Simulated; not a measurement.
# CsCu2I3 (Cmcm): a many-body input that goes wrong, and its mend

A first try at the G0W0 gap of CsCu2I3 (Cmcm), what the program said, and an input that works.

Program: an electronic-structure code. Level of theory: G0W0 on r2SCAN, plane waves, PAW. Results are calculated unless marked as measured.

In doubt: one-shot GW on d or f shells is unsure, so the values of those runs are not to be relied on.

## (1) Starting point

The structure is orthorhombic, space group Cmcm (No. 63). The conventional cell has a = 10.548 Å, b = 13.172 Å, c = 6.097 Å, α = 90.00°, β = 90.00°, γ = 90.00°. Nearest to Cs lie 10 I at 3.88 to 4.47 Å. Cu has 4 I at 2.60 to 2.70 Å nearest. I has 4 Cu at 2.70 Å and 2 Cs at 4.09 Å nearest. Nearest to I lie 2 Cu at 2.60 Å and 4 Cs at 3.88 to 4.47 Å. Farther neighbours and most contacts between anions are not listed.

Coordinates:

```cif
data_structure
_symmetry_space_group_name_H-M 'P 1'
_symmetry_Int_Tables_number 1
_cell_length_a 8.4376
_cell_length_b 8.4376
_cell_length_c 6.0972
_cell_angle_alpha 90.000
_cell_angle_beta 90.000
_cell_angle_gamma 102.628
_cell_volume 423.58
loop_
_atom_site_label
_atom_site_type_symbol
_atom_site_fract_x
_atom_site_fract_y
_atom_site_fract_z
_atom_site_occupancy
Cs1 Cs 0.32780 0.67220 0.25000 1
Cs2 Cs 0.67220 0.32780 0.75000 1
Cu3 Cu 0.85100 0.85100 0.00000 1
Cu4 Cu 0.14900 0.14900 0.50000 1
Cu5 Cu 0.14900 0.14900 0.00000 1
Cu6 Cu 0.85100 0.85100 0.50000 1
I7 I 0.87960 0.12040 0.25000 1
I8 I 0.12040 0.87960 0.75000 1
I9 I 0.83600 0.59800 0.25000 1
I10 I 0.16400 0.40200 0.75000 1
I11 I 0.59800 0.83600 0.75000 1
I12 I 0.40200 0.16400 0.25000 1
```

The cell and positions come from the Crystallography Open Database and are kept as given unless a step says otherwise. Spin-orbit coupling is left out unless a step names it. The default PAW set here is soft_2. Its files were made with PBE.

## (2) First try

input.yaml

```yaml
crystal:
  lattice:
    - [5.27395, -6.58625, 0.0]
    - [5.27395, 6.58625, 0.0]
    - [0.0, 0.0, 6.09718]
  atoms:
    - { symbol: Cs, position: [0.3278, 0.6722, 0.25] }
    - { symbol: Cs, position: [0.6722, 0.3278, 0.75] }
    - { symbol: Cu, position: [0.851, 0.851, 0.0] }
    - { symbol: Cu, position: [0.149, 0.149, 0.5] }
    - { symbol: Cu, position: [0.149, 0.149, 0.0] }
    - { symbol: Cu, position: [0.851, 0.851, 0.5] }
    - { symbol: I, position: [0.8796, 0.1204, 0.25] }
    - { symbol: I, position: [0.1204, 0.8796, 0.75] }
    - { symbol: I, position: [0.836, 0.598, 0.25] }
    - { symbol: I, position: [0.164, 0.402, 0.75] }
    - { symbol: I, position: [0.598, 0.836, 0.75] }
    - { symbol: I, position: [0.402, 0.164, 0.25] }
kpoints:
  mp_grid: { grid: [2, 2, 2] }
hamiltonian:
  xc: r2scan
scf:
  occupations: { method: fixed }
gw:
  n_empty_bands: 2
  ecut_chi: 80
  qp_bands: [v4, c4]
  qp_kpoints: band_edges
  screening: { model: contour_deformation }
```

Launch:

```bash
dft run input.yaml --threads 2 --pin off --max-ram 73728MiB --backend cpu --events-out ev --progress --plain --runs-dir out
```

Numbers of over 12 decimals in the logs are rounded to 6 here.

What it wrote:

```text
Error: invalid value for `gw.qp_bands`: [v4, c4] must end among the 100 bands that are solved (gw.n_empty_bands), of which c2 is the highest
```

Run time: 0.32 s. Hardware: 2 threads of AMD EPYC 7R13 (Zen 3), shared host; peak memory 0.11 GiB.

**What went wrong?**

The program refused the input before any cycle.

The program's message: “Error: invalid value for `gw.qp_bands`: [v4, c4] must end among the 100 bands that are solved (gw.n_empty_bands), of which c2 is the highest”

The fault: two empty bands. The screening and the self-energy are sums over empty states, and two bands hold almost none of them; where the cut also splits a degenerate level, the program refuses for that.

## (3) A better input

Now the one-shot GW correction: screening in the RPA, then the self-energy of the levels asked for.

input.yaml, as its differences from that of step 2:

```diff
@@ -25,4 +25,4 @@
 gw:
-  n_empty_bands: 2
-  ecut_chi: 80
+  n_empty_bands: 961
+  ecut_chi: 100.0
   qp_bands: [v4, c4]
```

Launch:

```bash
dft run input.yaml --threads 2 --pin off --max-ram 73728MiB --backend cuda --events-out ev --progress --plain --runs-dir out --devices 1 --max-vram 13GiB
```

What it wrote:

```text
GPUs: using 1 of 1 available (devices: 1).
[...]
device memory: the entry about to start is reckoned to put 4.2 GiB on a device that reports 54.6 GiB free (of which the cap on the GPU budget leaves the run 13.0 GiB)
GPU FFT provider: cuFFT
GPU libraries: cuBLAS 13.8.2, cuFFT 12.4.0, cuSOLVER 12.3.4
Crystal: 12 atoms, lattice volume = 423.578 Å³
Basis set: ecut = 500 eV, 10765 PW (Γ), exchange–correlation on 256×256×180 points (64 copies of the dense FFT grid, shifted against one another)
Bands: 118, of which v1, the nominal top of the filled ones, is band 98 counted from 1 (97 counted from 0)
Symmetry: 8 space group operations
[...]
k-points: 6 of 8
[...]
GPU buffer pool allocated for 184320 grid points (all kernels)
GPU transforms: local potential and band sums: pruned to the plane-wave sphere, on 64×64×45
[...]
0    95      5.5798   -36.1750     5.9657   -29.5896  0.7181     4.9514     4.9601  root
     0    96      6.0319   -32.4423     4.8176   -27.0039  0.7405     5.4038     5.4111  root
     0    97      6.0570   -35.6486     5.4683   -29.6028  0.7301     5.4728     5.4795  root
     0    98      6.2437   -34.9115     5.1931   -29.1507  0.7357     5.6700     5.6760  root
     0    99      8.7399    -6.8001    -3.5998   -10.6903  0.8227     9.0312     9.0303  root
     0   100      9.5652    -7.9189    -2.9486   -11.1944  0.8177     9.8934     9.8922  root
     0   101      9.6592    -7.8597    -3.4771   -11.8778  0.8099    10.2039    10.2002  root
     0   102      9.6776    -8.5271    -3.6867   -12.8665  0.8060    10.3357    10.3303  root
[...]
5    99     10.4051    -7.9325    -3.9334   -12.4676  0.8044    11.0120    11.0068  root
     5   100     10.4051    -7.9325    -3.9334   -12.4676  0.8044    11.0120    11.0068  root
     5   101     10.5910    -8.5749    -3.9931   -13.2309  0.8003    11.2604    11.2539  root
     5   102     10.5910    -8.5749    -3.9931   -13.2309  0.8003    11.2604    11.2539  root
[key lines of the parts left out:]
SCF converged after 9 iterations
Free energy (F): -83073.692983 eV
Fermi energy:    6.243665 eV
```

Elapsed: 65 s, on 1 × NVIDIA H100 80GB HBM3 (shared by 6 runs) with 2 threads; peak memory 4.1 GiB.

Numbers from this step:

```
bands summed                                 : 1059
RPA ε∞ on this mesh (eigenvalues)            : 3.806, 3.884, 3.942
plane waves in the screening matrix          : 955
q-points in the mesh                         : 8
G0W0 gap on the mesh                         : 3.354 eV
k of the valence top                         : 0, 0, 0
k of the conduction bottom                   : 0, 0, 0
starting gap on the mesh                     : 2.496 eV
Z at the valence top                         : 0.7357
Z at the conduction bottom                   : 0.8227
least direct G0W0 gap on the computed points : 3.354 eV
```

The gap on the mesh goes from 2.50 eV to 3.35 eV, a correction of +0.86 eV. Between the two edge states, bare exchange in place of the xc potential would open the gap by 9.65 eV, and correlation takes back 8.79 eV.

## (4) Summary of results

```yaml
first_try: refused after 0.32 s
better_run: G0W0 gap on the mesh 3.35 eV (2×2×2 mesh, 961 empty bands, screening to 100 eV)
```

**Reading.** The second run differs in: empty bands and screening cutoff (eV). Bands and cutoff are finite, so the gap is not at the basis limit. The miss can reach some tenths of an eV and take either sign; the mesh is an error of its own. The 2×2×2 mesh is coarse for this cell (its supercell is 12 Å along the shortest edge). The RPA ε∞ on it, from the r2SCAN start, is 3.81, 3.88 and 3.94; such meshes misread the long-range screening, most where the gap is narrow. A d shell, filled or nearly so, lies near the gap. One-shot GW converges very slowly in bands there, not always from below, and on a semilocal start the gap tends to come out low; starts rich in exact exchange can overshoot instead. The many-body steps are scalar-relativistic: spin-orbit coupling is not in them.

[Paths, hosts, dates, memory and timing lines, banners, echoed tables and standing remarks are left out of the program output.]

[Logs are printed without paths, hosts, clocks, repeated set-up lines and the standing remarks that a program may print on its own settings, such as how far it seeks lower states.]

[Runs of the session that timed out or met a known fault of the program may be left out.]

[Cells called generated may have been cut or substituted from an entry of the Crystallography Open Database or the Materials Project.]

[Hosts, paths, dates, database ids (printed as entryN), source tags and the programs' standing remarks are cut or masked in the printed files.]
